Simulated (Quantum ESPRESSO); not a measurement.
# How the functional moves the magnetism of BeCo

How much do the magnetic results of BeCo hang on the functional?

Main program and level: Quantum ESPRESSO 7.5; LDA; plane waves with GBRV 1.5 LDA potentials, no spin-orbit coupling (settings of the first rung).

**1. Set-up**

The structure is cubic, space group Pm-3m (No. 221). Conventional cell: a = 2.606 Å, b = 2.606 Å, c = 2.606 Å, α = 90.00°, β = 90.00°, γ = 90.00°. Nearest to Be lie 8 Co at 2.26 Å. Co has 8 Be at 2.26 Å nearest. Farther neighbours are not listed.

The cell comes from the Crystallography Open Database.

**2. Rung 1, start ferro +**

pw.in reads:

```
&CONTROL
  calculation = 'scf'
  prefix = 'pwscf'
  outdir = './tmp'
  pseudo_dir = './pseudo'
  disk_io = 'nowf'
  tprnfor = .true.
  tstress = .true.
/
&SYSTEM
  ibrav = 0
  nat = 2
  ntyp = 2
  ecutwfc = 40
  ecutrho = 280
  nbnd = 18
  occupations = 'smearing'
  smearing = 'fd'
  degauss = 0.00999582
  nspin = 2
  starting_magnetization(1) = 0
  starting_magnetization(2) = 0.1176
/
&ELECTRONS
  conv_thr = 4d-09
  electron_maxstep = 150
  mixing_beta = 0.3
/
ATOMIC_SPECIES
Be      9.0122 be_lda_v1.4.uspp.F.UPF
Co     58.9332 co_lda_v1.2.uspp.F.UPF
CELL_PARAMETERS bohr
   4.9246262808    0.0000000000    0.0000000000
   0.0000000000    4.9246262808    0.0000000000
   0.0000000000    0.0000000000    4.9246262808
ATOMIC_POSITIONS crystal
Be      0.0000000000    0.0000000000    0.0000000000
Co      0.5000000000    0.5000000000    0.5000000000
K_POINTS automatic
10 10 10 0 0 0
```

The run is started by

```sh
$ OMP_NUM_THREADS=1 mpirun -n 2 pw.x -nk 2 -in pw.in > pw.out
```

Output:

```text
Program PWSCF v.7.5 starts

     Message from routine setup:
     using ibrav=0 with symmetry is DISCOURAGED, use correct ibrav instead

     K-points division:     npool     =       2
     Subspace diagonalization in iterative solution of the eigenvalue problem:

     bravais-lattice index     =            0
     lattice parameter (alat)  =       4.9246  a.u.
     unit-cell volume          =     119.4318 (a.u.)^3
     number of atoms/cell      =            2
     number of atomic types    =            2
     number of electrons       =        21.00
     number of Kohn-Sham states=           18
     kinetic-energy cutoff     =      40.0000  Ry
     charge density cutoff     =     280.0000  Ry
     scf convergence threshold =      4.0E-09
     mixing beta               =       0.3000
     number of iterations used =            8  plain     mixing
     Exchange-correlation= SLA  PZ   NOGX NOGC
                           (   1   1   0   0   0   0   0)

     celldm(1)=   4.924626  celldm(2)=   0.000000  celldm(3)=   0.000000
     celldm(4)=   0.000000  celldm(5)=   0.000000  celldm(6)=   0.000000

     crystal axes: (cart. coord. in units of alat)
               a(1) = (   1.000000   0.000000   0.000000 )
               a(2) = (   0.000000   1.000000   0.000000 )
               a(3) = (   0.000000   0.000000   1.000000 )

     reciprocal axes: (cart. coord. in units 2 pi/alat)
               b(1) = (  1.000000  0.000000  0.000000 )
               b(2) = (  0.000000  1.000000  0.000000 )
               b(3) = (  0.000000  0.000000  1.000000 )

     PseudoPot. # 1 for Be read from file:
     be_lda_v1.4.uspp.F.UPF
     Pseudo is Ultrasoft, Zval =  4.0

     PseudoPot. # 2 for Co read from file:
     co_lda_v1.2.uspp.F.UPF
     Pseudo is Ultrasoft + core correction, Zval = 17.0

     atomic species   valence    mass     pseudopotential
     Be                4.00     9.01220     Be( 1.00)
     Co               17.00    58.93320     Co( 1.00)

     Starting magnetic structure
     atomic species   magnetization
     Be              0.000
     Co              0.118

     48 Sym. Ops., with inversion, found

   Cartesian axes

     site n.     atom                  positions (alat units)
         1        Be     tau(   1) = (   0.0000000   0.0000000   0.0000000  )
         2        Co     tau(   2) = (   0.5000000   0.5000000   0.5000000  )

     number of k points=    56  Fermi-Dirac smearing, width (Ry)=  0.0100
                       cart. coord. in units 2pi/alat
        k(    1) = (   0.0000000   0.0000000   0.0000000), wk =   0.0010000
        k(    2) = (   0.0000000   0.0000000   0.1000000), wk =   0.0060000
        k(    3) = (   0.0000000   0.0000000   0.2000000), wk =   0.0060000
        k(    4) = (   0.0000000   0.0000000   0.3000000), wk =   0.0060000
        k(    5) = (   0.0000000   0.0000000   0.4000000), wk =   0.0060000
        [... 51 further k-points ...]

     Dense  grid:     9459 G-vectors     FFT dimensions: (  27,  27,  27)

     Smooth grid:     4067 G-vectors     FFT dimensions: (  20,  20,  20)

     Check: negative core charge=   -0.000041
     Generating pointlists ...
     new r_m :   0.3572 (alat units)  1.7593 (a.u.) for type    1
     new r_m :   0.3572 (alat units)  1.7593 (a.u.) for type    2

     Initial potential from superposition of free atoms

     starting charge      19.9998, renormalised to      21.0000
     Starting wfcs are   18 randomized atomic wfcs

     Self-consistent Calculation

     iteration #  1     ecut=    40.00 Ry     beta= 0.30
     Davidson diagonalization with overlap
     ethr =  1.00E-02,  avg # of iterations =  4.0

     total energy              =    -322.34938398 Ry
     estimated scf accuracy    <      12.77714357 Ry

     total magnetization       =     0.62 Bohr mag/cell
     absolute magnetization    =     0.81 Bohr mag/cell

     iteration #  2     ecut=    40.00 Ry     beta= 0.30
     Davidson diagonalization with overlap
     ethr =  1.00E-02,  avg # of iterations =  2.6

     total energy              =    -325.52282242 Ry
     estimated scf accuracy    <       8.57566131 Ry

     total magnetization       =     0.06 Bohr mag/cell
     absolute magnetization    =     0.17 Bohr mag/cell

     [... further iterations left out ...]

     iteration # 19     ecut=    40.00 Ry     beta= 0.30
     Davidson diagonalization with overlap
     ethr =  1.73E-10,  avg # of iterations =  2.9

     total energy              =    -326.38645280 Ry
     estimated scf accuracy    <          5.2E-09 Ry

     total magnetization       =     0.20 Bohr mag/cell
     absolute magnetization    =     0.23 Bohr mag/cell

     iteration # 20     ecut=    40.00 Ry     beta= 0.30
     Davidson diagonalization with overlap
     ethr =  2.45E-11,  avg # of iterations =  3.0

     Magnetic moment per site  (integrated on atomic sphere of radius R)
     atom   1 (R=0.357)  charge=  3.1765  magn= -0.0083
     atom   2 (R=0.357)  charge= 15.1571  magn=  0.2050

     End of self-consistent calculation

     Number of k-points >= 100: set verbosity='high' to print the bands.

     the Fermi energy is    14.2243 ev

!    total energy              =    -326.38645312 Ry
     estimated scf accuracy    <          1.2E-09 Ry
     smearing contrib. (-TS)   =      -0.00896319 Ry
     internal energy E=F+TS    =    -326.37748993 Ry

     The total energy is F=E-TS. E is the sum of the following terms:
     one-electron contribution =    -195.85738284 Ry
     hartree contribution      =     104.46933868 Ry
     xc contribution           =     -37.11879171 Ry
     ewald contribution        =    -197.87065406 Ry

     total magnetization       =     0.20 Bohr mag/cell
     absolute magnetization    =     0.22 Bohr mag/cell

     convergence has been achieved in  20 iterations

     Forces acting on atoms (cartesian axes, Ry/au):

     atom    1 type  1   force =     0.00000000    0.00000000    0.00000000
     atom    2 type  2   force =     0.00000000    0.00000000    0.00000000

     Total force =     0.000000     Total SCF correction =     0.000000

     Computing stress (Cartesian axis) and pressure

          total   stress  (Ry/bohr**3)                   (kbar)     P=     -155.98
  -0.00106032   0.00000000   0.00000000         -155.98        0.00        0.00
   0.00000000  -0.00106032   0.00000000            0.00     -155.98        0.00
   0.00000000   0.00000000  -0.00106032            0.00        0.00     -155.98

=------------------------------------------------------------------------------=
   JOB DONE.
=------------------------------------------------------------------------------=
```

Elapsed: 10 s, on 2 MPI ranks of Intel Xeon Platinum 8488C (Sapphire Rapids), shared host; peak memory 0.17 GiB; 20 s of CPU time.

Spin moment in the atom's sphere by atom:

| atom | spin moment in the atom's sphere (μB) |
| --- | --- |
| Be1 | -0.008 |
| Co2 | 0.205 |

Numbers from this step:

```yaml
magnetization: 0.195 μB
final_state: ferromagnetic
```

**3. Rung 1, start antiferro q=(1/2,1/2,1/2) +-**

The wavevector q is in fractions of the reciprocal vectors of the crystal's primitive cell, as the cells of these inputs are built from it; moments change sign between cells as cos(2π q·R).

pw.in reads:

```
&CONTROL
  calculation = 'scf'
  prefix = 'pwscf'
  outdir = './tmp'
  pseudo_dir = './pseudo'
  disk_io = 'nowf'
  tprnfor = .true.
  tstress = .true.
/
&SYSTEM
  ibrav = 0
  nat = 4
  ntyp = 3
  ecutwfc = 40
  ecutrho = 280
  nbnd = 30
  occupations = 'smearing'
  smearing = 'fd'
  degauss = 0.00999582
  nspin = 2
  starting_magnetization(1) = 0
  starting_magnetization(2) = 0.1176
  starting_magnetization(3) = -0.1176
/
&ELECTRONS
  conv_thr = 8d-09
  electron_maxstep = 150
  mixing_beta = 0.3
/
ATOMIC_SPECIES
Be      9.0122 be_lda_v1.4.uspp.F.UPF
Co1    58.9332 co_lda_v1.2.uspp.F.UPF
Co2    58.9332 co_lda_v1.2.uspp.F.UPF
CELL_PARAMETERS bohr
   9.8492525615    0.0000000000    0.0000000000
   4.9246262808    4.9246262808    0.0000000000
   4.9246262808    0.0000000000    4.9246262808
ATOMIC_POSITIONS crystal
Be      0.0000000000    0.0000000000    0.0000000000
Be      0.5000000000    0.0000000000    0.0000000000
Co1     0.7500000000    0.5000000000    0.5000000000
Co2     0.2500000000    0.5000000000    0.5000000000
K_POINTS automatic
5 10 10 0 0 0
```

Output:

```text
     [... lines left out ...]
Program PWSCF v.7.5 starts
     [... lines left out ...]
     number of atoms/cell      =            4
     [... lines left out ...]
     number of electrons       =        42.00
     number of Kohn-Sham states=           30
     kinetic-energy cutoff     =      40.0000  Ry
     charge density cutoff     =     280.0000  Ry
     scf convergence threshold =      8.0E-09
     [... lines left out ...]
     48 Sym. Ops., with inversion, found (24 have fractional translation)
     [... lines left out ...]
     number of k points=    28  Fermi-Dirac smearing, width (Ry)=  0.0100
     [... lines left out ...]
     iteration # 18     ecut=    40.00 Ry     beta= 0.30
     [... lines left out ...]
     Magnetic moment per site  (integrated on atomic sphere of radius R)
     atom   1 (R=0.179)  charge=  3.1770  magn= -0.0000
     atom   2 (R=0.179)  charge=  3.1770  magn= -0.0000
     atom   3 (R=0.179)  charge= 15.1578  magn=  0.0002
     atom   4 (R=0.179)  charge= 15.1578  magn=  0.0001
     [... lines left out ...]
     the Fermi energy is    14.2152 ev
!    total energy              =    -652.77289291 Ry
     estimated scf accuracy    <          2.1E-09 Ry
     smearing contrib. (-TS)   =      -0.01827603 Ry
     [... lines left out ...]
     total magnetization       =     0.00 Bohr mag/cell
     absolute magnetization    =     0.00 Bohr mag/cell
     convergence has been achieved in  18 iterations
     [... lines left out ...]
     Total force =     0.000000     Total SCF correction =     0.000000
     [... lines left out ...]
          total   stress  (Ry/bohr**3)                   (kbar)     P=     -155.90
     [... lines left out ...]
```

The job ended after 30 s (2 MPI ranks; peak memory 0.23 GiB).

Spin moment in the atom's sphere by atom:

```
atom  spin moment in the atom's sphere (μB)
 Be1                                 0.0000
 Be2                                 0.0000
 Co3                                 0.0002
 Co4                                 0.0001
```

Numbers from this step:

* magnetization: 0 μB
* final state: non-magnetic

**4. Rung 2, start ferro +**

pw.in reads:

```
&CONTROL
  calculation = 'scf'
  prefix = 'pwscf'
  outdir = './tmp'
  pseudo_dir = './pseudo'
  disk_io = 'nowf'
  tprnfor = .true.
  tstress = .true.
/
&SYSTEM
  ibrav = 0
  nat = 2
  ntyp = 2
  ecutwfc = 40
  ecutrho = 280
  nbnd = 18
  occupations = 'smearing'
  smearing = 'fd'
  degauss = 0.00999582
  nspin = 2
  starting_magnetization(1) = 0
  starting_magnetization(2) = 0.1176
/
&ELECTRONS
  conv_thr = 4d-09
  electron_maxstep = 150
  mixing_beta = 0.3
/
ATOMIC_SPECIES
Be      9.0122 be_pbesol_v1.4.uspp.F.UPF
Co     58.9332 co_pbesol_v1.2.uspp.F.UPF
CELL_PARAMETERS bohr
   4.9246262808    0.0000000000    0.0000000000
   0.0000000000    4.9246262808    0.0000000000
   0.0000000000    0.0000000000    4.9246262808
ATOMIC_POSITIONS crystal
Be      0.0000000000    0.0000000000    0.0000000000
Co      0.5000000000    0.5000000000    0.5000000000
K_POINTS automatic
10 10 10 0 0 0
```

Output:

```text
     [... lines left out ...]
Program PWSCF v.7.5 starts
     [... lines left out ...]
     number of atoms/cell      =            2
     [... lines left out ...]
     number of electrons       =        21.00
     number of Kohn-Sham states=           18
     kinetic-energy cutoff     =      40.0000  Ry
     charge density cutoff     =     280.0000  Ry
     scf convergence threshold =      4.0E-09
     [... lines left out ...]
     48 Sym. Ops., with inversion, found
     [... lines left out ...]
     number of k points=    56  Fermi-Dirac smearing, width (Ry)=  0.0100
     [... lines left out ...]
     iteration # 16     ecut=    40.00 Ry     beta= 0.30
     [... lines left out ...]
     Magnetic moment per site  (integrated on atomic sphere of radius R)
     atom   1 (R=0.357)  charge=  3.1757  magn= -0.0175
     atom   2 (R=0.357)  charge= 15.1416  magn=  0.3771
     [... lines left out ...]
     the Fermi energy is    14.4638 ev
!    total energy              =    -326.41870143 Ry
     estimated scf accuracy    <          1.0E-10 Ry
     smearing contrib. (-TS)   =      -0.00860172 Ry
     [... lines left out ...]
     total magnetization       =     0.35 Bohr mag/cell
     absolute magnetization    =     0.41 Bohr mag/cell
     convergence has been achieved in  16 iterations
     [... lines left out ...]
     Total force =     0.000000     Total SCF correction =     0.000000
     [... lines left out ...]
          total   stress  (Ry/bohr**3)                   (kbar)     P=      -87.05
     [... lines left out ...]
```

The job ended after 8.3 s (2 MPI ranks; peak memory 0.17 GiB; 16 s of CPU time).

Read from the output:

* magnetization: 0.354 μB
* final state: ferromagnetic
* largest moment: 0.3771 μB

**5. Rung 2, start antiferro q=(1/2,1/2,1/2) +-**

pw.in reads:

```
&CONTROL
  calculation = 'scf'
  prefix = 'pwscf'
  outdir = './tmp'
  pseudo_dir = './pseudo'
  disk_io = 'nowf'
  tprnfor = .true.
  tstress = .true.
/
&SYSTEM
  ibrav = 0
  nat = 4
  ntyp = 3
  ecutwfc = 40
  ecutrho = 280
  nbnd = 30
  occupations = 'smearing'
  smearing = 'fd'
  degauss = 0.00999582
  nspin = 2
  starting_magnetization(1) = 0
  starting_magnetization(2) = 0.1176
  starting_magnetization(3) = -0.1176
/
&ELECTRONS
  conv_thr = 8d-09
  electron_maxstep = 150
  mixing_beta = 0.3
/
ATOMIC_SPECIES
Be      9.0122 be_pbesol_v1.4.uspp.F.UPF
Co1    58.9332 co_pbesol_v1.2.uspp.F.UPF
Co2    58.9332 co_pbesol_v1.2.uspp.F.UPF
CELL_PARAMETERS bohr
   9.8492525615    0.0000000000    0.0000000000
   4.9246262808    4.9246262808    0.0000000000
   4.9246262808    0.0000000000    4.9246262808
ATOMIC_POSITIONS crystal
Be      0.0000000000    0.0000000000    0.0000000000
Be      0.5000000000    0.0000000000    0.0000000000
Co1     0.7500000000    0.5000000000    0.5000000000
Co2     0.2500000000    0.5000000000    0.5000000000
K_POINTS automatic
5 10 10 0 0 0
```

Output:

```text
     [... lines left out ...]
Program PWSCF v.7.5 starts
     [... lines left out ...]
     number of atoms/cell      =            4
     [... lines left out ...]
     number of electrons       =        42.00
     number of Kohn-Sham states=           30
     kinetic-energy cutoff     =      40.0000  Ry
     charge density cutoff     =     280.0000  Ry
     scf convergence threshold =      8.0E-09
     [... lines left out ...]
     48 Sym. Ops., with inversion, found (24 have fractional translation)
     [... lines left out ...]
     number of k points=    28  Fermi-Dirac smearing, width (Ry)=  0.0100
     [... lines left out ...]
     iteration # 26     ecut=    40.00 Ry     beta= 0.30
     [... lines left out ...]
     Magnetic moment per site  (integrated on atomic sphere of radius R)
     atom   1 (R=0.179)  charge=  3.1757  magn= -0.0001
     atom   2 (R=0.179)  charge=  3.1757  magn= -0.0001
     atom   3 (R=0.179)  charge= 15.1434  magn=  0.0019
     atom   4 (R=0.179)  charge= 15.1434  magn=  0.0021
     [... lines left out ...]
     the Fermi energy is    14.4291 ev
!    total energy              =    -652.83715417 Ry
     estimated scf accuracy    <          5.8E-09 Ry
     smearing contrib. (-TS)   =      -0.01828959 Ry
     [... lines left out ...]
     total magnetization       =     0.00 Bohr mag/cell
     absolute magnetization    =     0.00 Bohr mag/cell
     convergence has been achieved in  26 iterations
     [... lines left out ...]
     Total force =     0.000000     Total SCF correction =     0.000000
     [... lines left out ...]
          total   stress  (Ry/bohr**3)                   (kbar)     P=      -90.50
     [... lines left out ...]
```

Elapsed: 43 s, on 2 MPI ranks; peak memory 0.23 GiB; 85 s of CPU time.

Read from the output:

- magnetization: 0 μB
- final state: non-magnetic
- largest moment: 0 μB

**6. Rung 3, start ferro +**

pw.in reads:

```
&CONTROL
  calculation = 'scf'
  prefix = 'pwscf'
  outdir = './tmp'
  pseudo_dir = './pseudo'
  disk_io = 'nowf'
  tprnfor = .true.
  tstress = .true.
/
&SYSTEM
  ibrav = 0
  nat = 2
  ntyp = 2
  ecutwfc = 40
  ecutrho = 280
  nbnd = 18
  occupations = 'smearing'
  smearing = 'fd'
  degauss = 0.00999582
  nspin = 2
  starting_magnetization(1) = 0
  starting_magnetization(2) = 0.1176
/
&ELECTRONS
  conv_thr = 4d-09
  electron_maxstep = 150
  mixing_beta = 0.3
/
ATOMIC_SPECIES
Be      9.0122 be_pbe_v1.4.uspp.F.UPF
Co     58.9332 co_pbe_v1.2.uspp.F.UPF
CELL_PARAMETERS bohr
   4.9246262808    0.0000000000    0.0000000000
   0.0000000000    4.9246262808    0.0000000000
   0.0000000000    0.0000000000    4.9246262808
ATOMIC_POSITIONS crystal
Be      0.0000000000    0.0000000000    0.0000000000
Co      0.5000000000    0.5000000000    0.5000000000
K_POINTS automatic
10 10 10 0 0 0
```

Output:

```text
     [... lines left out ...]
Program PWSCF v.7.5 starts
     [... lines left out ...]
     number of atoms/cell      =            2
     [... lines left out ...]
     number of electrons       =        21.00
     number of Kohn-Sham states=           18
     kinetic-energy cutoff     =      40.0000  Ry
     charge density cutoff     =     280.0000  Ry
     scf convergence threshold =      4.0E-09
     [... lines left out ...]
     48 Sym. Ops., with inversion, found
     [... lines left out ...]
     number of k points=    56  Fermi-Dirac smearing, width (Ry)=  0.0100
     [... lines left out ...]
     iteration # 16     ecut=    40.00 Ry     beta= 0.30
     [... lines left out ...]
     Magnetic moment per site  (integrated on atomic sphere of radius R)
     atom   1 (R=0.357)  charge=  3.1814  magn= -0.0176
     atom   2 (R=0.357)  charge= 15.1412  magn=  0.3633
     [... lines left out ...]
     the Fermi energy is    14.5838 ev
!    total energy              =    -326.77989940 Ry
     estimated scf accuracy    <          1.5E-10 Ry
     smearing contrib. (-TS)   =      -0.00859219 Ry
     [... lines left out ...]
     total magnetization       =     0.34 Bohr mag/cell
     absolute magnetization    =     0.40 Bohr mag/cell
     convergence has been achieved in  16 iterations
     [... lines left out ...]
     Total force =     0.000000     Total SCF correction =     0.000000
     [... lines left out ...]
          total   stress  (Ry/bohr**3)                   (kbar)     P=      -25.64
     [... lines left out ...]
```

Elapsed: 7.8 s, on 2 MPI ranks; peak memory 0.16 GiB; 15 s of CPU time.

Read from the output:

```
magnetization  : 0.34 μB
final state    : ferromagnetic
largest moment : 0.3633 μB
```

(Part 1 of 3 ends here.)

[Logs and program files are shortened in this print: banners, set-up blocks, solver, clock and traceback lines can be left out without a mark of their own.]

[Logs are printed without paths, hosts, clocks, repeated set-up lines and the standing remarks that a program may print on its own settings, such as how far it seeks lower states.]

[Hosts, paths, dates, database ids (printed as entryN), source tags and the programs' standing remarks are cut or masked in the printed files.]

[Where a cell is said to come from a database of computed structures, the database is the Materials Project.]
